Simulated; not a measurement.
# V_I in MgI2 (P-3m1), charge 0

Aim: the structure, spin and electronic states of V_I in MgI2 (P-3m1) with charge 0. The model is a cell of 54 host atoms with 1 I taken out.

Method: plane-wave PAW DFT, PBEsol and PBEsol with spin-orbit coupling; relaxation and single points of a defect supercell.

**1. The starting structure**

The cell holds 53 atoms: 18 Mg and 35 I. Cell: a = 12.389 Å, b = 12.389 Å, c = 14.051 Å, α = 90.0°, β = 90.0°, γ = 120.0°. It derives from MgI2 (space group P-3m1). Nearest the centre at fractional (0.556, 0.444, 0.381): Mg45 at 2.91 Å, Mg51 at 2.91 Å, Mg27 at 2.91 Å, I46 at 4.10 Å, I23 at 4.10 Å, I28 at 4.10 Å, I21 at 4.13 Å, I44 at 4.13 Å.

Coordinates:

```xyz
53
Lattice="12.3894 0.0000 0.0000 -6.1947 10.7295 0.0000 0.0000 0.0000 14.0514" Properties=species:S:1:pos:R:3 pbc="T T T"
Mg    0.0000    0.0000    0.0000
I     0.0000    2.3843    1.6689
I     2.0649    1.1922    5.3568
Mg    0.0000    0.0000    7.0257
I     0.0000    2.3843    8.6946
I     2.0649    1.1922   12.3824
Mg   -2.0649    3.5765    0.0000
I    -2.0649    5.9608    1.6689
I     0.0000    4.7687    5.3568
Mg   -2.0649    3.5765    7.0257
I    -2.0649    5.9608    8.6946
I     0.0000    4.7687   12.3824
Mg   -4.1298    7.1530    0.0000
I    -4.1298    9.5373    1.6689
I    -2.0649    8.3452    5.3568
Mg   -4.1298    7.1530    7.0257
I    -4.1298    9.5373    8.6946
I    -2.0649    8.3452   12.3824
Mg    4.1298    0.0000    0.0000
I     4.1298    2.3843    1.6689
I     6.1947    1.1922    5.3568
Mg    4.1298    0.0000    7.0257
I     4.1298    2.3843    8.6946
I     6.1947    1.1922   12.3824
Mg    2.0649    3.5765    0.0000
I     2.0649    5.9608    1.6689
Mg    2.0649    3.5765    7.0257
I     2.0649    5.9608    8.6946
I     4.1298    4.7687   12.3824
Mg    0.0000    7.1530    0.0000
I     0.0000    9.5373    1.6689
I     2.0649    8.3452    5.3568
Mg    0.0000    7.1530    7.0257
I     0.0000    9.5373    8.6946
I     2.0649    8.3452   12.3824
Mg    8.2596    0.0000    0.0000
I     8.2596    2.3843    1.6689
I    10.3245    1.1922    5.3568
Mg    8.2596    0.0000    7.0257
I     8.2596    2.3843    8.6946
I    10.3245    1.1922   12.3824
Mg    6.1947    3.5765    0.0000
I     6.1947    5.9608    1.6689
I     8.2596    4.7687    5.3568
Mg    6.1947    3.5765    7.0257
I     6.1947    5.9608    8.6946
I     8.2596    4.7687   12.3824
Mg    4.1298    7.1530    0.0000
I     4.1298    9.5373    1.6689
I     6.1947    8.3452    5.3568
Mg    4.1298    7.1530    7.0257
I     4.1298    9.5373    8.6946
I     6.1947    8.3452   12.3824
```

Screening for the image-charge correction: ε∞ = (4.46, 4.46, 3.81), ε0 = (8.67, 8.67, 4.48), from a response run on this crystal (DFPT, PBEsol) at that run's own cell.

The cell's shortest repeat is 12.4 Å.

The total moment is held at 1 μB.

**2. Relaxation, PBEsol**

Random displacements of about 0.05 Å break the site symmetry at the start, so that the relaxation can reach a distorted minimum if there is one. Forces are taken at one point at (¼, ¼, ¼). The electron count is odd, so at least one spin is unpaired; this run locks the moment at 1 μB.

The input, q0_M1.relax/input.yaml:

```yaml
crystal:
  lattice:
    - [4.12978682, 3.0e-08, 0.0]
    - [-2.06489344, 3.57650028, 0.0]
    - [0.0, 0.0, 7.02568695]
  atoms:
    - { symbol: Mg, position: [0.0, 0.0, 0.0] }
    - { symbol: I, position: [0.333333, 0.666667, 0.237548] }
    - { symbol: I, position: [0.666667, 0.333333, 0.762452] }
  supercell: [3, 3, 2]
  defects: [{ vacancy: 26 }]
basis:
  ecutwfc: 420
  xc_grid: 2
hamiltonian:
  xc: pbesol
  pseudopotentials: { kind: paw, paw: { folder: soft_1 }, xc_functional: pbe }
kpoints:
  mp_grid: { grid: [1, 1, 1], shift: [0.25, 0.25, 0.25] }
magnetization:
  spin_polarized: true
  initial_magnetization: 1
  spin_locking: { lock_magnetization: hard }
scf:
  occupations: { method: fixed }
  max_iter: 80
output:
  forces: true
  charged_corrections:
    epsilon: [4.46, 4.46, 3.81]
    static_epsilon: [8.67, 8.67, 4.48]
    defect_position: [0.555556, 0.444444, 0.381227]
relax:
  f_tol: 0.02
  max_steps: 60
  random_displacement: { amplitude: 0.05, seed: 7990 }
checkpoint:
  write: "../q0_M1.relax.run"
  compress: false
  write_wavefunctions: true
  write_every: 100000
```

Started as:

```
$ dft run input.yaml --threads 5 --pin off --max-ram 65945MiB --backend cuda --events-out ev --progress --plain --runs-dir out
```

Numbers of over 12 decimals in the logs are rounded to 6 here.

The program printed:

```text
[... repeated set-up lines and file paths are left out, and long positions are rounded to six places ...]
Engine: dft, x86_64-unknown-linux-gnu
Pseudopotentials: kind: paw
Pseudopotential: Mg, paw, valence charge 10, recommended cutoff 420 eV (normal), soft_1/Mg.paw
Pseudopotential: I, paw, valence charge 17, recommended cutoff 420 eV (normal), soft_1/I.paw
Functional definition: PBEsol
  exchange = pbesol_x
  correlation = pbesol_c
device memory: the entry about to start is reckoned to put 10.3 GiB on a device that reports 78.6 GiB free
GPU FFT provider: cuFFT
GPU libraries: cuBLAS 13.8.2, cuFFT 12.4.0, cuSOLVER 12.3.4
Crystal: 53 atoms, lattice volume = 1867.872 Å³
Basis set: ecut = 420 eV, 36557 PW (Γ), exchange–correlation on 180×180×192 points (8 copies of the dense FFT grid, shifted against one another)
Bands: 466, of which v1, the nominal top of the filled ones, is band 388 counted from 1 (387 counted from 0)
Symmetry: 1 space group operations
k-points: 1
Non-local potential: Mg, projectors of the file, l = 0: 3, l = 1: 2, l = 2: 1
Non-local potential: I, projectors of the file, l = 0: 2, l = 1: 2, l = 2: 2, l = 3: 1
PAW form: soft (Blöchl's): semilocal exchange-correlation on the pseudo side does not see the compensation charge
PAW frozen core: Mg, regenerated for the run's functional, and the local potential with it (the file was generated under x = pbe(κ = 0.804, μ = 0.219515), c = pbe(β = 0.066725))
PAW frozen core: I, regenerated for the run's functional, and the local potential with it (the file was generated under x = pbe(κ = 0.804, μ = 0.219515), c = pbe(β = 0.066725))
PAW one-centre angular grid: Mg, 110 points (default); XC on 64 Gauss nodes
PAW one-centre angular grid: I, 590 points (default); XC on 64 Gauss nodes
Starting moments: Σ|m| = 1 μB on 53 of 53 sites
Initial wavefunctions: pseudopotential atomic-orbital guess
GPU buffer pool allocated for 777600 grid points (all kernels)
GPU transforms: local potential and band sums: pruned to the plane-wave sphere, on 81×81×96
Functional: x = pbesol(κ = 0.804, μ = 0.123457), c = pbesol(β = 0.046)
SCF iter   1: F=—  HF=-294624.876138 eV  |F-HF|=—  |Δ(HF+E_count)|=         —  Δρ=2.08e-2 (↑1.98e-2 ↓2.08e-2)  dr2=7.44e1  dr2_m=4.15e-2  M=1.000 μB ∫|m|=1.016 μB  β_m=0.30  ethr=3.10e-3  ⟨swp⟩=5.0  Hψ=3382  notcnv=0  defer=144
preconditioner: auto → Resta (q_TF=auto, 2.356 Å⁻¹)  ε∞=3.2  [insulator: Δε(μ)=0.590 eV  Ē_g=9.716 eV  n_scr=406 (ndim 8)  ℏωp=14.4 eV  f_vac=0.103  ε∞_Penn≈3.2]
spin=Collinear: Resta preconditioning applied to the charge; magnetization (m = ρ↑ − ρ↓) channel mixes plain (no charge-response kernel on spin).
SCF iter   2: F=—  HF=-294610.706462 eV  |F-HF|=—  |Δ(HF+E_count)|=    1.42e1  Δρ=1.28e-2 (↑1.20e-2 ↓1.28e-2)  dr2=2.22e1  dr2_m=2.27e-2  M=1.000 μB ∫|m|=1.019 μB  β_m=0.47  ethr=3.10e-3  ⟨swp⟩=3.0  Hψ=1257  notcnv=0  defer=142
SCF iter   3: F=—  HF=-294605.343361 eV  |F-HF|=—  |Δ(HF+E_count)|=    5.36e0  Δρ=3.60e-3 (↑3.32e-3 ↓3.60e-3)  dr2=7.90e-1  dr2_m=2.67e-3  M=1.000 μB ∫|m|=1.035 μB  β_m=0.71  ethr=2.86e-3  ⟨swp⟩=3.5  Hψ=1035  notcnv=0  defer=147
SCF iter   4: F=—  HF=-294605.397521 eV  |F-HF|=—  |Δ(HF+E_count)|=   5.42e-2  Δρ=7.77e-4 (↑7.68e-4 ↓7.77e-4)  dr2=1.21e-1  dr2_m=4.59e-5  M=1.000 μB ∫|m|=1.044 μB  β_m=0.78  ethr=1.02e-4  ⟨swp⟩=3.5  Hψ=1833  notcnv=0  defer=153
SCF iter   5: F=—  HF=-294605.382405 eV  |F-HF|=—  |Δ(HF+E_count)|=   1.51e-2  Δρ=2.10e-4 (↑2.10e-4 ↓2.07e-4)  dr2=7.63e-3  dr2_m=3.88e-6  M=1.000 μB ∫|m|=1.044 μB  β_m=0.81  ethr=1.56e-5  ⟨swp⟩=4.0  Hψ=1013  notcnv=0  defer=153
SCF iter   6: F=—  HF=-294605.388255 eV  |F-HF|=—  |Δ(HF+E_count)|=   5.85e-3  Δρ=6.68e-5 (↑6.61e-5 ↓6.68e-5)  dr2=1.13e-3  dr2_m=2.88e-7  M=1.000 μB ∫|m|=1.043 μB  β_m=0.90  ethr=9.85e-7  ⟨swp⟩=3.0  Hψ=1219  notcnv=0  defer=153
SCF iter   7: F=—  HF=-294605.388860 eV  |F-HF|=—  |Δ(HF+E_count)|=   6.05e-4  Δρ=2.21e-5 (↑2.21e-5 ↓2.21e-5)  dr2=9.04e-5  dr2_m=1.46e-7  M=1.000 μB ∫|m|=1.043 μB  β_m=0.95  ethr=1.46e-7  ⟨swp⟩=3.0  Hψ=1005  notcnv=0  defer=153
SCF iter   8: F=—  HF=-294605.388831 eV  |F-HF|=—  |Δ(HF+E_count)|=   2.93e-5  Δρ=9.08e-6 (↑9.08e-6 ↓8.55e-6)  dr2=1.28e-5  dr2_m=1.44e-8  M=1.000 μB ∫|m|=1.043 μB  β_m=0.91  ethr=1.29e-9  ⟨swp⟩=5.5  Hψ=2878  notcnv=0
SCF iter   9: F=-294605.388839 eV  HF=-294605.388838 eV  |F-HF|=1.19e-6  |Δ(HF+E_count)|=   6.73e-6  Δρ=3.14e-6 (↑3.14e-6 ↓2.84e-6)  dr2=1.31e-6  dr2_m=2.46e-9  M=1.000 μB ∫|m|=1.043 μB  ethr=1.29e-9  ⟨swp⟩=4.5  Hψ=2473  notcnv=0
SCF 1 converged in 9 iterations: F = -294605.388839 eV  dr2 = 1.31e-6
  greatest PAW one-centre occupation: 1.000 electrons in one spin orbital (limit 2), on the Mg atom at site 44 (counted from 0), in its partial waves of l = 0
relax step   1: F+E_penalty+E_count = -294605.38883906 eV  Δ(F+E_penalty+E_count) = +0.000e0 eV  max|allowed force component| = 3.565e-1 eV/Å  Δτ_max = 0.0000 Å  (9 SCF iters, dr2 threshold 1.00e-5 eV, accepted)
[... the SCF cycles and remarks between the steps are left out from here to the last step ...]
relax step   2: F+E_penalty+E_count = -294605.56043004 eV  Δ(F+E_penalty+E_count) = -1.716e-1 eV  max|allowed force component| = 1.729e-1 eV/Å  Δτ_max = 0.1649 Å  (6 SCF iters, dr2 threshold 7.94e-6 eV, accepted)
relax step   3: F+E_penalty+E_count = -294605.65225304 eV  Δ(F+E_penalty+E_count) = -9.182e-2 eV  max|allowed force component| = 2.664e-2 eV/Å  Δτ_max = 0.0803 Å  (6 SCF iters, dr2 threshold 1.87e-6 eV, accepted)
SCF iter   1: F=—  HF=-294605.650899 eV  |F-HF|=—  |Δ(HF+E_count)|=         —  Δρ=3.25e-4 (↑2.96e-4 ↓3.25e-4)  dr2=4.38e-3  dr2_m=1.51e-5  M=1.000 μB ∫|m|=1.042 μB  β_m=0.30  ethr=5.00e-6  ⟨swp⟩=7.0  Hψ=1964  notcnv=0  defer=153
SCF iter   2: F=—  HF=-294605.650467 eV  |F-HF|=—  |Δ(HF+E_count)|=   4.32e-4  Δρ=2.31e-4 (↑2.10e-4 ↓2.31e-4)  dr2=2.05e-3  dr2_m=7.56e-6  M=1.000 μB ∫|m|=1.042 μB  β_m=0.63  ethr=5.65e-7  ⟨swp⟩=2.0  Hψ=1215  notcnv=0  defer=153
SCF iter   3: F=—  HF=-294605.650587 eV  |F-HF|=—  |Δ(HF+E_count)|=   1.20e-4  Δρ=1.98e-5 (↑1.86e-5 ↓1.98e-5)  dr2=1.92e-5  dr2_m=1.55e-7  M=1.000 μB ∫|m|=1.042 μB  β_m=0.72  ethr=2.64e-7  ⟨swp⟩=2.0  Hψ=1561  notcnv=0  defer=153
SCF iter   4: F=—  HF=-294605.653570 eV  |F-HF|=—  |Δ(HF+E_count)|=   2.98e-3  Δρ=5.10e-6 (↑4.95e-6 ↓5.10e-6)  dr2=1.83e-6  dr2_m=1.27e-8  M=1.000 μB ∫|m|=1.042 μB  β_m=0.86  ethr=2.47e-9  ⟨swp⟩=2.5  Hψ=1558  notcnv=0  defer=153
SCF iter   5: F=—  HF=-294605.653571 eV  |F-HF|=—  |Δ(HF+E_count)|=   6.42e-7  Δρ=1.02e-6 (↑1.01e-6 ↓1.02e-6)  dr2=1.86e-7  dr2_m=4.78e-10  M=1.000 μB ∫|m|=1.042 μB  β_m=0.88  ethr=2.36e-10  ⟨swp⟩=2.5  Hψ=1347  notcnv=0  defer=153
SCF iter   6: F=-294605.653571 eV  HF=-294605.653571 eV  |F-HF|=2.85e-9  |Δ(HF+E_count)|=   2.67e-8  Δρ=3.82e-7 (↑3.82e-7 ↓3.69e-7)  dr2=3.01e-8  dr2_m=5.86e-11  M=1.000 μB ∫|m|=1.042 μB  ethr=1.29e-11  ⟨swp⟩=4.5  Hψ=2705  notcnv=0
SCF 4 converged in 6 iterations: F = -294605.653571 eV  dr2 = 3.01e-8
relax step   4: F+E_penalty+E_count = -294605.65357056 eV  Δ(F+E_penalty+E_count) = -1.318e-3 eV  max|allowed force component| = 5.449e-3 eV/Å  Δτ_max = 0.0152 Å  (6 SCF iters, accepted)
NSCF: frozen V_eff on 1 k-points
the band table was solved once a step of the walk had ended and its energy, with any forces and stress, was formed, with the checks that follow a solve (5556 applications of the Hamiltonian). They found nothing against the state; [...]
SCF converged after 6 iterations
Stability checked in part: among states of this total moment the steps that led to this state did not find it unstable. No probe was made; neither looks for a lower state of another moment (fixed_total_moment; see scf.lower_state_search)
Magnetization: 1.0000 μB (388.0000 up, 387.0000 down)
Absolute magnetization: 1.0353 μB (∫|ρ↑−ρ↓|, with the PAW one-centre terms)
Spin contamination: 0.0022 ħ² per cell (⟨S²⟩ above its minimum at these occupations)
Per-site moments (μB) at R_I (Å): [(0.000158024, 1.199803), (0.000128723, 1.199961), (0.010830, 1.198126), [... 50 left out ...]
Free energy (F): -294605.653571 eV
Harris-Foulkes:  -294605.653571 eV  (|F-HF|=2.85e-9)
Internal energy: -294605.653571 eV  (E = F + TS)
E sigma→0 (E₀):  -294605.653571 eV
Fermi energy:    6.776550 (↑ 6.776550, ↓ 4.313124) eV
--- Per-component energies (eV) ---
  E_band       = -20129.071307
  E_kinetic    = 6851.404973
  E_local      = -114805.100127  (includes V_loc(G=0)·N_el)
  E_nonlocal   = 7657.395303
  E_hartree    = 48502.100820
  E_xc         = -4224.618471
  E_vxc        = -4494.772702  (∫ρ·V_xc dr)
  E_paw        = -169885.151417  (= ΣΔE_a)
  E_vpaw       = -12342.110169  (= ΣTr[D̂ρ^β])
  E_aug_tail   = -0.089261  (compensation charges beyond the density's cutoff)
  E_ewald      = -68717.079667
  E_core_change = 15.484277  (= ΣΔE_core)
  E_smearing   = -0.000000  (= −TS)
  E_closure    = 0.000000  (closes the sum)
  Σ components = -294605.653571   (vs F -294605.653571, Δ=0.00e0)
--- Forces (eV/Å), atoms counted from 1 ---
  atom   1  Mg    -0.00074187     0.00004248    -0.00316034
  atom   2  I      0.00105414    -0.00030475     0.00109837
  atom   3  I      0.00198571     0.00230542    -0.00137141
  [... 17 atoms left out ...]
  atom  21  I      0.00243409    -0.00458584    -0.00157373
  [... 1 atom left out ...]
  atom  23  I     -0.00094304    -0.00154382    -0.00107917
  [... 3 atoms left out ...]
  atom  27  Mg     0.00075555    -0.00230280     0.00241089
  atom  28  I      0.00330365    -0.00077516    -0.00318258
  [... 15 atoms left out ...]
  atom  44  I      0.00369562     0.00010524    -0.00036046
  atom  45  Mg    -0.00145111     0.00104874    -0.00110946
  atom  46  I      0.00160260     0.00173926    -0.00164824
  [... 3 atoms left out ...]
  atom  50  I     -0.00189460    -0.00544916    -0.00162970
  atom  51  Mg    -0.00144883     0.00223847     0.00327232
  [... 2 atoms left out ...]
  max |Σ_I F_I| component: 4.12e-5 eV/Å
--- Band table (eV) ---
  k-point 0 ↑: bands = ["-70.3536", "-70.3439", "-70.3242", "-70.3160", [... 458 left out ...] "11.6547", "11.6738", "11.6949", "11.7447"]
  k-point 0 ↓: bands = ["-70.3386", "-70.3277", "-70.3242", "-70.3156", [... 458 left out ...] "11.6733", "11.6885", "11.7128", "11.7569"]
--- Relaxed structure (4 steps of the walk, 4 accepted, 0 SCFs on fresh bases) ---
  F+E_penalty+E_count = -294605.65357056 eV   max|allowed force component| = 5.449e-3 eV/Å
  atoms:
    - { symbol: Mg, position: [0.000475, 0.000483, 6.281585752230779e-5] }
    - { symbol: I, position: [0.112021, 0.222504, 0.118882] }
    - { symbol: I, position: [0.226545, 0.115642, 0.381165] }
    [... 17 atoms left out ...]
    - { symbol: I, position: [0.555114, 0.116392, 0.380840] }
    [... 1 atom left out ...]
    - { symbol: I, position: [0.443221, 0.219875, 0.622975] }
    [... 3 atoms left out ...]
    - { symbol: Mg, position: [0.341510, 0.337262, 0.503278] }
    - { symbol: I, position: [0.443755, 0.556095, 0.623392] }
    [... 15 atoms left out ...]
    - { symbol: I, position: [0.884075, 0.445199, 0.380682] }
    - { symbol: Mg, position: [0.661514, 0.339159, 0.501584] }
    - { symbol: I, position: [0.780841, 0.557146, 0.623208] }
    [... 3 atoms left out ...]
    - { symbol: I, position: [0.884781, 0.773658, 0.380912] }
    - { symbol: Mg, position: [0.662470, 0.657197, 0.502613] }
    [... 2 atoms left out ...]
```

The job ended after 8.5 s (1 × NVIDIA H100 80GB HBM3 with 5 threads of AMD EPYC 7R13 (Zen 3), shared host; peak memory 2.9 GiB).

Relaxation path:

| step | energy less that of the first step (eV) | largest force component (eV/Å) |
| --- | --- | --- |
| 1 | 0.0000 | 0.3565 |
| 2 | -0.1716 | 0.1729 |
| 3 | -0.2634 | 0.0266 |
| 4 | -0.2647 | 0.0054 |

The atoms that moved most (Å, from the sites as typed, ahead of the random displacement, the mean shift of all atoms taken out):

| atom | dx | dy | dz | length |
| --- | --- | --- | --- | --- |
| Mg45 | -0.102 | 0.060 | 0.023 | 0.121 |
| Mg51 | 0.004 | -0.104 | 0.038 | 0.111 |
| Mg27 | 0.074 | 0.040 | 0.047 | 0.097 |
| I46 | 0.026 | 0.015 | 0.064 | 0.070 |
| I21 | -0.041 | 0.054 | -0.004 | 0.068 |
| I32 | 0.031 | -0.061 | 0.002 | 0.068 |
| I28 | -0.014 | 0.004 | 0.066 | 0.068 |
| I44 | -0.067 | 0.006 | -0.006 | 0.067 |

The largest force component ends at 0.0054 eV/Å, within the tolerance of 0.02 eV/Å. The energy fell by 0.26 eV, counted from the randomly displaced start.

Neighbours of the ideal centre at the end:

| atom | distance (Å) |
| --- | --- |
| Mg45 | 2.828 |
| Mg51 | 2.850 |
| Mg27 | 2.866 |
| I21 | 4.062 |
| I9 | 4.062 |
| I32 | 4.062 |
| I44 | 4.065 |
| I3 | 4.075 |
| I50 | 4.079 |

(Part 1 of 3 ends here.)

[Logs are printed without paths, hosts, clocks, repeated set-up lines and the standing remarks that a program may print on its own settings, such as how far it seeks lower states.]

[Hosts, paths, dates, database ids (printed as entryN), source tags and the programs' standing remarks are cut or masked in the printed files.]

[A defect's name tells the site on which it was built; relaxed atoms can leave that site.]

[For some hosts the program warned that the k-mesh of the response run may be too coarse for force constants and the static dielectric constant; such warnings are not shown here.]
